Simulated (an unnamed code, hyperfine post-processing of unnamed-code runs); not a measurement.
**133Cs NMR of paramagnetic CsEuCl3**

Wanted: contact shifts and dipolar anisotropies of 133Cs and 35Cl in paramagnetic CsEuCl3 at 320 K.

Method: DFT, PBEsol+U, plane-wave PAW, default files (PAW set soft_2), collinear spin, scalar-relativistic, in the unnamed code.

## 1. Starting point

It takes space group Pm-3m (No. 221, cubic). The conventional cell has a = 5.633 Å, b = 5.633 Å, c = 5.633 Å, α = 90.00°, β = 90.00°, γ = 90.00°. Eu has 6 Cl at 2.82 Å nearest. Nearest to Cs lie 12 Cl at 3.98 Å. Cl has 2 Eu at 2.82 Å and 4 Cs at 3.98 Å nearest. Cl has 2 Eu at 2.82 Å and 4 Cs at 3.98 Å nearest. Farther neighbours and most contacts between anions are not listed.

Coordinates:

```cif
data_structure
_symmetry_space_group_name_H-M 'P 1'
_symmetry_Int_Tables_number 1
_cell_length_a 11.2663
_cell_length_b 5.6331
_cell_length_c 5.6331
_cell_angle_alpha 90.000
_cell_angle_beta 90.000
_cell_angle_gamma 90.000
_cell_volume 357.50
loop_
_atom_site_label
_atom_site_type_symbol
_atom_site_fract_x
_atom_site_fract_y
_atom_site_fract_z
_atom_site_occupancy
Eu1 Eu 0.25000 0.50000 0.50000 1
Eu2 Eu 0.75000 0.50000 0.50000 1
Cs3 Cs 0.00000 0.00000 0.00000 1
Cs4 Cs 0.50000 0.00000 0.00000 1
Cl5 Cl 0.00000 0.50000 0.50000 1
Cl6 Cl 0.50000 0.50000 0.50000 1
Cl7 Cl 0.25000 0.00000 0.50000 1
Cl8 Cl 0.75000 0.00000 0.50000 1
Cl9 Cl 0.25000 0.50000 0.00000 1
Cl10 Cl 0.75000 0.50000 0.00000 1
```

The cell is a computed entry of the Materials Project; it need not be the form that is stable at ambient conditions. The run's cell holds 10 atoms, a multiple of the primitive cell, so that one ion can be reversed against another. The atoms were relaxed beforehand at this level of theory at fixed cell, with all moments parallel.

## 2. The ferromagnetic state

With all Eu moments parallel, the spin density at each nucleus is that of the fully magnetised paramagnet. A Hubbard U holds the open shell closer to the ion than the plain functional does, which changes how much spin reaches the ligands.

input.yaml reads:

```yaml
crystal:
  lattice:
    - [11.26628004, 0.0, 0.0]
    - [0.0, 5.63314002, 0.0]
    - [0.0, 0.0, 5.63314002]
  atoms:
    - { symbol: Eu, position: [0.25, 0.5, 0.5], spin: 7.0 }
    - { symbol: Eu, position: [0.75, 0.5, 0.5], spin: 7.0 }
    - { symbol: Cs, position: [0.0, 0.0, 0.0] }
    - { symbol: Cs, position: [0.5, 0.0, 0.0] }
    - { symbol: Cl, position: [0.0, 0.5, 0.5] }
    - { symbol: Cl, position: [0.5, 0.5, 0.5] }
    - { symbol: Cl, position: [0.25, 0.0, 0.5] }
    - { symbol: Cl, position: [0.75, 0.0, 0.5] }
    - { symbol: Cl, position: [0.25, 0.5, 0.0] }
    - { symbol: Cl, position: [0.75, 0.5, 0.0] }
magnetization:
  spin_polarized: true
kpoints:
  mp_grid: { grid: [2, 4, 4] }
scf:
  lower_state_search: "off"
  occupations: { method: fermi_dirac, width: 0.02 }
hamiltonian:
  xc: pbesol
  hubbard: [{ species: Eu, l: f, u_eff: 5 }]
output:
  efg:
    contact_densities: true
    quadrupole_moments_barn: { Eu: 0.903, Cs: -0.00343, Cl: -0.08112 }
  forces: false
  write_density: true
  write_potential: true
  elf: true
  volumetric_format: npy
```

Command:

```sh
$ dft run input.yaml --threads 4 --pin off --max-ram 8192MiB --backend cpu --events-out ev --progress --plain --runs-dir out
```

Numbers of over 12 decimals in the logs are rounded to 6 here.

What it wrote:

```text
[a pick of lines, long numbers rounded; other set-up, energy and force rows are left out]
Functional definition: PBEsol
Crystal: 10 atoms, lattice volume = 357.505 Å³
Basis set: ecut = 420 eV, 6945 PW (Γ)
Symmetry: 32 space group operations
Magnetic group: BNS 221.92 (UNI 1594), of the structure as read, at distance tolerance 7.1e-5 Å
k-points: 12 of 32
Functional: x = pbesol(κ = 0.804, μ = 0.123457), c = pbesol(β = 0.046)
SCF iter   1: F=—  HF=-34886.076713 eV  |F-HF|=—  |Δ(HF+E_count)|=         —  Δρ=1.57e-1 (↑1.57e-1 ↓1.15e-1)  dr2=1.08e1  dr2_m=6.02e1  M=14.000 μB ∫|m|=14.664 μB  β_m=1.00  ethr=3.10e-3  ⟨swp⟩=13.2  Hψ=8397  notcnv=0  defer=1
preconditioner: auto → Resta (q_TF=auto, 2.184 Å⁻¹)  ε∞=3.6  [insulator: Δε(μ)=3.742 eV  Ē_g=10.847 eV  σ=0.020 eV  W_gap=1.00  n_scr=54 (ndim 8)  ℏωp=17.6 eV  f_vac=0.011  D(μ)=0.00/eV (n_scr^D=0)  ε∞_Penn≈3.6]
SCF iter   2: F=—  HF=-34870.564799 eV  |F-HF|=—  |Δ(HF+E_count)|=    1.55e1  Δρ=2.82e-2 (↑2.82e-2 ↓1.37e-2)  dr2=3.10e0  dr2_m=1.15e0  M=14.000 μB ∫|m|=14.361 μB  β_m=1.00  ethr=3.10e-3  ⟨swp⟩=5.1  Hψ=4304  notcnv=0  defer=140
SCF iter   3: F=—  HF=-34876.290472 eV  |F-HF|=—  |Δ(HF+E_count)|=    5.73e0  Δρ=5.66e-3 (↑5.66e-3 ↓4.05e-3)  dr2=6.63e-1  dr2_m=1.31e-2  M=14.000 μB ∫|m|=14.238 μB  β_m=1.00  ethr=3.10e-3  ⟨swp⟩=4.1  Hψ=3365  notcnv=0  defer=144
SCF iter   4: F=—  HF=-34880.266975 eV  |F-HF|=—  |Δ(HF+E_count)|=    3.98e0  Δρ=3.56e-3 (↑3.56e-3 ↓2.41e-3)  dr2=1.14e-1  dr2_m=9.84e-3  M=14.000 μB ∫|m|=14.212 μB  β_m=0.30  ethr=7.06e-4  ⟨swp⟩=5.2  Hψ=3876  notcnv=0  defer=135
SCF iter   5: F=—  HF=-34884.670171 eV  |F-HF|=—  |Δ(HF+E_count)|=    4.40e0  Δρ=3.37e-3 (↑1.07e-3 ↓3.37e-3)  dr2=4.20e-2  dr2_m=7.50e-3  M=14.000 μB ∫|m|=14.206 μB  β_m=0.30  ethr=1.21e-4  ⟨swp⟩=5.2  Hψ=3739  notcnv=0  defer=138
SCF iter   6: F=—  HF=-34886.023319 eV  |F-HF|=—  |Δ(HF+E_count)|=    1.35e0  Δρ=3.18e-3 (↑1.59e-3 ↓3.18e-3)  dr2=1.24e-2  dr2_m=1.69e-2  M=14.000 μB ∫|m|=14.198 μB  β_m=0.59  ethr=4.47e-5  ⟨swp⟩=3.7  Hψ=3349  notcnv=0  defer=143
SCF iter   7: F=—  HF=-34887.313048 eV  |F-HF|=—  |Δ(HF+E_count)|=    1.29e0  Δρ=1.26e-3 (↑3.98e-4 ↓1.26e-3)  dr2=3.89e-3  dr2_m=1.75e-3  M=14.000 μB ∫|m|=14.191 μB  β_m=0.57  ethr=1.32e-5  ⟨swp⟩=4.0  Hψ=4275  notcnv=0  defer=143
SCF iter   8: F=—  HF=-34887.322479 eV  |F-HF|=—  |Δ(HF+E_count)|=   9.43e-3  Δρ=9.21e-4 (↑9.21e-4 ↓5.26e-4)  dr2=7.26e-4  dr2_m=1.68e-3  M=14.000 μB ∫|m|=14.188 μB  β_m=0.71  ethr=4.14e-6  ⟨swp⟩=2.8  Hψ=2947  notcnv=0  defer=143
SCF iter   9: F=—  HF=-34887.323148 eV  |F-HF|=—  |Δ(HF+E_count)|=   6.68e-4  Δρ=1.70e-4 (↑7.55e-5 ↓1.70e-4)  dr2=6.18e-5  dr2_m=4.34e-5  M=14.000 μB ∫|m|=14.190 μB  β_m=0.77  ethr=7.72e-7  ⟨swp⟩=2.3  Hψ=2457  notcnv=0  defer=143
SCF iter  10: F=—  HF=-34887.322933 eV  |F-HF|=—  |Δ(HF+E_count)|=   2.14e-4  Δρ=3.08e-5 (↑1.57e-5 ↓3.08e-5)  dr2=7.01e-6  dr2_m=8.30e-7  M=14.000 μB ∫|m|=14.191 μB  β_m=0.89  ethr=6.57e-8  ⟨swp⟩=2.0  Hψ=2401  notcnv=0  defer=145
SCF iter  11: F=—  HF=-34887.322942 eV  |F-HF|=—  |Δ(HF+E_count)|=   8.71e-6  Δρ=4.45e-6 (↑4.45e-6 ↓3.71e-6)  dr2=3.07e-7  dr2_m=3.06e-9  M=14.000 μB ∫|m|=14.191 μB  β_m=0.89  ethr=7.45e-9  ⟨swp⟩=2.0  Hψ=2257  notcnv=0  defer=145
iter 12 met the thresholds in force, and the SCF goes on: an eigenvalue changes by 0.12 meV, over its tolerance of 0.06 meV (output.eigenvalues, Limitations)
SCF iter  12: F=-34887.322942 eV  HF=-34887.322942 eV  |F-HF|=5.74e-8  |Δ(HF+E_count)|=   4.03e-7  Δρ=1.75e-6 (↑1.21e-6 ↓1.75e-6)  dr2=4.10e-8  dr2_m=1.43e-9  M=14.000 μB ∫|m|=14.191 μB  β_m=0.94  ethr=1.06e-10  ⟨swp⟩=24.9  Hψ=10149  notcnv=0
iter 13 met the thresholds in force, and the SCF goes on: an eigenvalue changes by 0.08 meV, over its tolerance of 0.05 meV (output.eigenvalues, Limitations)
SCF iter  13: F=-34887.322942 eV  HF=-34887.322942 eV  |F-HF|=1.75e-9  |Δ(HF+E_count)|=   7.00e-8  Δρ=7.27e-7 (↑7.27e-7 ↓2.66e-7)  dr2=2.76e-9  dr2_m=3.18e-10  M=14.000 μB ∫|m|=14.191 μB  β_m=1.00  ethr=4.36e-11  ⟨swp⟩=1.8  Hψ=4486  notcnv=0
SCF iter  14: F=-34887.322942 eV  HF=-34887.322942 eV  |F-HF|=3.62e-9  |Δ(HF+E_count)|=   4.13e-9  Δρ=5.75e-7 (↑5.75e-7 ↓3.08e-7)  dr2=3.29e-9  dr2_m=1.34e-10  M=14.000 μB ∫|m|=14.191 μB  ethr=2.94e-12  ⟨swp⟩=1.8  Hψ=4657  notcnv=0
SCF 1 converged in 14 iterations: F = -34887.322942 eV  dr2 = 3.29e-9
SCF converged after 14 iterations
an eigenvalue changed by more than its tolerance at an iteration that met the thresholds in force, so the SCF went on 2 times, its first undamped step at iteration 13: the last check found none over its tolerance
Magnetization: 14.0000 μB (54.0000 up, 40.0000 down)
Absolute magnetization: 14.1911 μB (∫|ρ↑−ρ↓|, with the PAW one-centre terms)
Per-site moments (μB) at R_I (Å): [(6.833977, 1.161835129125), (6.833977, 1.161835), (0.00121617, 1.643083), (0.00121617, 1.643083), (-0.013273, 1.161835), (-0.013273, 1.161835129125), (-0.013273, 1.161835129125), (-0.013273, 1.161835129125), (-0.013273, 1.161835129125), (-0.013273, 1.161835129125)]
Free energy (F): -34887.322942 eV
Fermi energy:    5.548943 eV
--- PAW observables at the nuclei: V_zz in 10²¹ V/m², potentials from the cell's mean, atoms counted from 1 ---
  atom   1  Eu V_zz =    +0.000011   η = 0.0000   by run symmetry: allowed   C_q = +0.0002 MHz
            electrostatic potential = -11492.804918 V   contact ρ = 3672895.426576 e/Å³   contact ρ_s (e/Å³): all electrons +4.246530, valence +64.429811
  atom   2  Eu V_zz =    +0.000011   η = 0.0000   by run symmetry: allowed   C_q = +0.0002 MHz
            electrostatic potential = -11492.804918 V   contact ρ = 3672895.426576 e/Å³   contact ρ_s (e/Å³): all electrons +4.246530, valence +64.429811
  atom   3  Cs V_zz =    -0.000002   η = 0.0000   by run symmetry: allowed   C_q = +0.0000 MHz
            electrostatic potential = -9372.011359 V   contact ρ = 1897979.007920 e/Å³   contact ρ_s (e/Å³): all electrons +0.023811, valence +0.021970
  atom   4  Cs V_zz =    -0.000002   η = 0.0000   by run symmetry: allowed   C_q = +0.0000 MHz
            electrostatic potential = -9372.011359 V   contact ρ = 1897979.007920 e/Å³   contact ρ_s (e/Å³): all electrons +0.023811, valence +0.021970
  atom   5  Cl V_zz =    +2.659417   η = 0.0000   by run symmetry: allowed   C_q = -5.2164 MHz
            electrostatic potential = -1774.444825 V   contact ρ = 24016.293092 e/Å³   contact ρ_s (e/Å³): all electrons -0.183881, valence -0.190166
  atom   6  Cl V_zz =    +2.659417   η = 0.0000   by run symmetry: allowed   C_q = -5.2164 MHz
            electrostatic potential = -1774.444825 V   contact ρ = 24016.293092 e/Å³   contact ρ_s (e/Å³): all electrons -0.183881, valence -0.190166
  atom   7  Cl V_zz =    +2.659414   η = 0.0000   by run symmetry: allowed   C_q = -5.2164 MHz
            electrostatic potential = -1774.444812 V   contact ρ = 24016.293084 e/Å³   contact ρ_s (e/Å³): all electrons -0.183881, valence -0.190166
  atom   8  Cl V_zz =    +2.659414   η = 0.0000   by run symmetry: allowed   C_q = -5.2164 MHz
            electrostatic potential = -1774.444812 V   contact ρ = 24016.293084 e/Å³   contact ρ_s (e/Å³): all electrons -0.183881, valence -0.190166
  atom   9  Cl V_zz =    +2.659414   η = 0.0000   by run symmetry: allowed   C_q = -5.2164 MHz
            electrostatic potential = -1774.444812 V   contact ρ = 24016.293084 e/Å³   contact ρ_s (e/Å³): all electrons -0.183881, valence -0.190166
  atom  10  Cl V_zz =    +2.659414   η = 0.0000   by run symmetry: allowed   C_q = -5.2164 MHz
            electrostatic potential = -1774.444812 V   contact ρ = 24016.293084 e/Å³   contact ρ_s (e/Å³): all electrons -0.183881, valence -0.190166
--- Band table (eV; the first three rows and the last of 24) ---
  k-point 0 ↑: bands = ["-35.1311", "-35.1310", "-17.2458", "-17.2440", "-14.2440", "-14.1097", "-14.1097", "-14.1097", "-14.1087", "-14.1087", "-10.5865", "-10.5266", "-10.3776", "-10.3776", "-10.3753", "-10.1063", "-4.0204", "-4.0204", "-4.0204", "-4.0113", "-4.0056", "-4.0056", "0.2073", "0.9247", "0.9247", "0.9247", "0.9791", "0.9791", "1.0977", "1.3027", "1.3027", "1.3464", "1.4649", "1.4649", "1.4649", "1.5007" [...]
  k-point 1 ↑: bands = ["-35.1311", "-35.1308", "-17.2449", "-17.2430", "-14.2437", "-14.1789", "-14.1781", "-14.1092", "-14.1092", "-14.1082", "-10.5408", "-10.4651", "-10.3765", "-10.2642", "-10.2579", "-10.1077", "-4.0272", "-4.0245", "-4.0159", "-4.0130", "-4.0130", "-3.9979", "0.1357", "0.5959", "0.6989", "0.7343", "0.9471", "0.9471", "1.0332", "1.2581", "1.2807", "1.2998", "1.3760", "1.3908", "1.3908", "1.3985" [...]
  k-point 2 ↑: bands = ["-35.1310", "-35.1307", "-17.2440", "-17.2421", "-14.2440", "-14.2434", "-14.2434", "-14.1087", "-14.1087", "-14.1077", "-10.5266", "-10.4472", "-10.3753", "-10.1091", "-10.1091", "-10.1063", "-4.0431", "-4.0431", "-4.0113", "-4.0056", "-4.0056", "-3.9902", "-0.0509", "0.2074", "0.4729", "0.5337", "0.9791", "0.9791", "1.0977", "1.1697", "1.2142", "1.2142", "1.3027", "1.3027", "1.3464", "1.3540 [...]
  k-point 11 ↓: bands = ["-32.0206", "-32.0206", "-17.2407", "-17.2407", "-12.2700", "-12.2700", "-12.2700", "-12.2700", "-12.0884", "-12.0884", "-10.0717", "-10.0717", "-9.7518", "-9.7518", "-9.7518", "-9.7518", "-4.0609", "-4.0609", "-4.0609", "-4.0609", "-4.0353", "-4.0353", "0.0125", "0.0125", "0.5664", "0.5664", "0.6734", "0.6734", "0.9251", "0.9251", "0.9307", "0.9307", "0.9307", "0.9307", "1.7701", "1.7701", " [...]
Occupation matrices written to <dir>
```

Elapsed: 24 s, on 4 threads of Arm Neoverse V2, shared host; peak memory 1.3 GiB.

The cell holds 14.00 μB on 2 Eu, so S = 3.50. The contact field is B = (2μ₀/3) μB ρ_s, 7.769 T for 1 e/Å³, and A_iso = γB/(2πS) sums over all ions. The valence part leaves out the polarisation of the shells that the files keep in the core (H has none; for Li and Na most or all inner electrons count as valence):

| site | atom | atoms in cell | links to Eu | field (T) | valence part (T) | A_iso (MHz) |
| --- | --- | --- | --- | --- | --- | --- |
| Cs | 3 | 2 | 8 Eu through links of 90° (24) | 0.185 | 0.171 | 0.297 |
| Cl | 5 | 6 | bonded to 2 Eu at 2.82 Å | -1.43 | -1.48 | -1.70 |

Spin density in the ac plane at fractional y = 0.500, with atoms of Eu and Cl within 0.2 Å of it.

Values in units of 1e0 e/Å³, 9 rows by 16 columns, each cell a mean:
```
0.0 0.0 0.0 0.0 0.0 0.0 0.0 0.0 0.0 0.0 0.0 0.0 0.0 0.0 0.0 0.0
0.0 0.0 0.0 0.0 0.0 0.0 0.0 0.0 0.0 0.0 0.0 0.0 0.0 0.0 0.0 0.0
0.0 0.0 0.0 0.0 0.1 0.0 0.0 0.0 0.0 0.0 0.0 0.0 0.1 0.0 0.0 0.0
0.0 0.0 0.0 1.6 2.7 0.1 0.0 0.0 0.0 0.0 0.0 1.6 2.6 0.1 0.0 0.0
0.0 0.0 0.1 4.9 8.3 0.3 0.0 0.0 0.0 0.0 0.1 4.9 8.3 0.3 0.0 0.0
0.0 0.0 0.0 0.6 0.9 0.1 0.0 0.0 0.0 0.0 0.0 0.6 0.9 0.1 0.0 0.0
0.0 0.0 0.0 0.0 0.0 0.0 0.0 0.0 0.0 0.0 0.0 0.0 0.0 0.0 0.0 0.0
0.0 0.0 0.0 0.0 0.0 0.0 0.0 0.0 0.0 0.0 0.0 0.0 0.0 0.0 0.0 0.0
0.0 0.0 0.0 0.0 0.0 0.0 0.0 0.0 0.0 0.0 0.0 0.0 0.0 0.0 0.0 0.0
```
Columns run along a (11.3 Å), rows up along c (5.6 Å). Atoms in or near the plane, at fractional coordinates: Eu at (0.25, 0.50), Eu at (0.75, 0.50), Cl at (0.00, 0.50), Cl at (0.50, 0.50), Cl at (0.25, 0.00), Cl at (0.75, 0.00).

## 3. Spin flips

Above the ordering point the moments are not free: their couplings set the Weiss constant, which scales every shift. Reversing one ion measures these couplings, and shows at once how much of each shift that ion sends.

input.yaml: that of step 2 with these lines changed.

```diff
@@ -6,4 +6,4 @@
   atoms:
-    - { symbol: Eu, position: [0.25, 0.5, 0.5], spin: 7.0 }
-    - { symbol: Eu, position: [0.75, 0.5, 0.5], spin: 7.0 }
+    - { symbol: Eu, position: [0.25, 0.5, 0.5], spin: -6.8 }
+    - { symbol: Eu, position: [0.75, 0.5, 0.5], spin: 6.8 }
     - { symbol: Cs, position: [0.0, 0.0, 0.0] }
@@ -31,5 +31 @@
   forces: false
-  write_density: true
-  write_potential: true
-  elf: true
-  volumetric_format: npy
```

What it wrote:

```text
[a pick of lines, long numbers rounded; other set-up, energy and force rows are left out]
[...]
atom   1  Eu V_zz =    +0.009349   η = 0.0000   by run symmetry: allowed   C_q = +0.2041 MHz
[...]
atom   2  Eu V_zz =    +0.009349   η = 0.0000   by run symmetry: allowed   C_q = +0.2041 MHz
[...]
atom   3  Cs V_zz =    -0.000722   η = 0.0000   by run symmetry: allowed   C_q = +0.0001 MHz
[...]
atom   4  Cs V_zz =    -0.000722   η = 0.0000   by run symmetry: allowed   C_q = +0.0001 MHz
[...]
atom   5  Cl V_zz =    +2.680293   η = 0.0000   by run symmetry: allowed   C_q = -5.2573 MHz
[...]
atom   6  Cl V_zz =    +2.680293   η = 0.0000   by run symmetry: allowed   C_q = -5.2573 MHz
[...]
atom   7  Cl V_zz =    +2.658477   η = 0.0002   by run symmetry: allowed   C_q = -5.2145 MHz
[...]
atom   8  Cl V_zz =    +2.658477   η = 0.0002   by run symmetry: allowed   C_q = -5.2145 MHz
[...]
atom   9  Cl V_zz =    +2.658477   η = 0.0002   by run symmetry: allowed   C_q = -5.2145 MHz
[...]
atom  10  Cl V_zz =    +2.658477   η = 0.0002   by run symmetry: allowed   C_q = -5.2145 MHz
[...]
Occupation matrices written to <dir>
```

It took 11 s on 4 threads; peak memory 1.3 GiB.

The parallel state has -34887.3229 eV at zero smearing. Each flip reverses one ion with all its periodic images. It gives an energy and, by half the change of the contact field, the share of that set of ions in each shift at 320 K (ppm; atoms of one site can get unlike shares):

| atom reversed | energy (eV) | change (meV) | Cs | Cl |
| --- | --- | --- | --- | --- |
| Eu1 | -34887.3226 | 0.4 | 582 | -9030 / -4500 / 31 |

In mean-field theory Θ = ΔE (S + 1) / (6 S k_B): Θ = 1 K. Couplings between an ion and its own images are missing, and in this cell images lie no farther than 1.2 times the shortest distance between magnetic ions, so couplings that may matter are lost and this Θ is not relied on. Θ = 0 is used for the shifts.

## 4. The ladder of functionals

Spin transfer to the ligands hangs on how far the functional delocalises the open shell, so other levels show how much the fields depend on it.

Contact fields (T) with all moments parallel; times on 4 threads of Arm Neoverse V2, shared host. HSE06 ran on a 2×3×3 mesh, against 2×4×4 for the first row. r2SCANh ran on a 2×3×3 mesh, against 2×4×4 for the first row. Each level takes the cutoff that its files ask for.

| level | moment (μB) | time | Cs | Cl |
| --- | --- | --- | --- | --- |
| PBEsol +U Eu 5 eV | 14.00 | 24 s | 0.185 | -1.43 |
| r2SCAN +U Eu 2.5 eV | 14.00 | 46 s | 0.218 | -2.03 |
| r2SCAN | 14.00 | 48 s | 0.266 | -1.97 |
| HSE06 | 14.00 | 95 s | 0.0853 | -1.25 |
| r2SCANh | 14.00 | 2.5 min | 0.180 | -1.92 |

## 5. Shifts at temperature

The shift is δ = B · g μB (S + 1) / (3 k_B (T − Θ)) with g = 2; at 320 K and Θ = 0 K one tesla gives 6297 ppm. The anisotropy is a sum over point dipoles on the Eu ions, scaled alike; on atoms bound to Eu, spin in their own p shell adds an anisotropy that this leaves out.

| site | nucleus | δ_iso (ppm) | reduced anisotropy (ppm) | asymmetry |
| --- | --- | --- | --- | --- |
| Cs | 133Cs | 1160 | 0.0 | 0.00 |
| Cl | 35Cl | -9000 | 6880 | 0.00 |

The reduced anisotropy is δ_zz − δ_iso, with zz the principal value farthest from δ_iso. The flips give a small Θ, as is common among 4f⁷ ions.

## 6. A run that failed

One trial run was spoilt on purpose (a density cutoff under four times the waves').

input.yaml: that of step 3 with these lines changed.

```diff
@@ -6,4 +6,4 @@
   atoms:
-    - { symbol: Eu, position: [0.25, 0.5, 0.5], spin: -6.8 }
-    - { symbol: Eu, position: [0.75, 0.5, 0.5], spin: 6.8 }
+    - { symbol: Eu, position: [0.25, 0.5, 0.5], spin: 7.0 }
+    - { symbol: Eu, position: [0.75, 0.5, 0.5], spin: 7.0 }
     - { symbol: Cs, position: [0.0, 0.0, 0.0] }
@@ -23,2 +23,3 @@
   occupations: { method: fermi_dirac, width: 0.02 }
+  max_iter: 100
 hamiltonian:
@@ -30,2 +31,4 @@
     quadrupole_moments_barn: { Eu: 0.903, Cs: -0.00343, Cl: -0.08112 }
-  forces: false
+  forces: true
+basis:
+  ecutrho_ratio: 0
```

What it wrote:

```text
Error: invalid value for `basis.ecutrho_ratio`: must be in [1, 1024]; got 0
```

The job ended after 0.18 s (4 threads; peak memory 0.1 GiB).

The program refused it. It gives no fields.

## 7. Summary of results

* spin of Eu: 3.50
* Weiss constant, mean field (rough, not used): 1 K
* 133Cs contact shift at 320 K, Θ = 0 K: 1160 ppm
* 35Cl contact shift at 320 K, Θ = 0 K: -9000 ppm

**Reading.** At 320 K the Eu moments shift 133Cs on Cs by 1160 ppm and 35Cl on Cl by -9000 ppm, scaled with a pure Curie law. No measured Weiss constant is at hand, and the one from single flips is too rough to scale with, so the shifts are given for a pure Curie law; each 30 K of Θ would move them by about 9 %. Over the levels shown that keep the moment, the field at Cs runs from 0.0853 T (HSE06) to 0.266 T (r2SCAN). 1 further run of this session (trial settings, or flips that did not finish) is not shown. All this holds only well above the ordering temperature and the strongest exchange, neither of which is computed. The orbital (chemical) shift and the pseudocontact shift from g anisotropy are not included. The contact density that the log prints at Eu itself is not to be used: it has the opposite sign to measured fields of 4f⁷ ions. Fields at its neighbours can be tens of per cent off. For anions bound to the magnetic ion the point-dipole anisotropy lacks the spin in their own p orbitals, and their lines are broad and relax fast. The dipole sum is for a spherical crystallite; bulk susceptibility, which broadens real lines, and quadrupolar couplings are left out.

[Logs are printed without paths, hosts, clocks, repeated set-up lines and the standing remarks that a program may print on its own settings, such as how far it seeks lower states.]

[Hosts, paths, dates, database ids (printed as entryN), source tags and the programs' standing remarks are cut or masked in the printed files.]
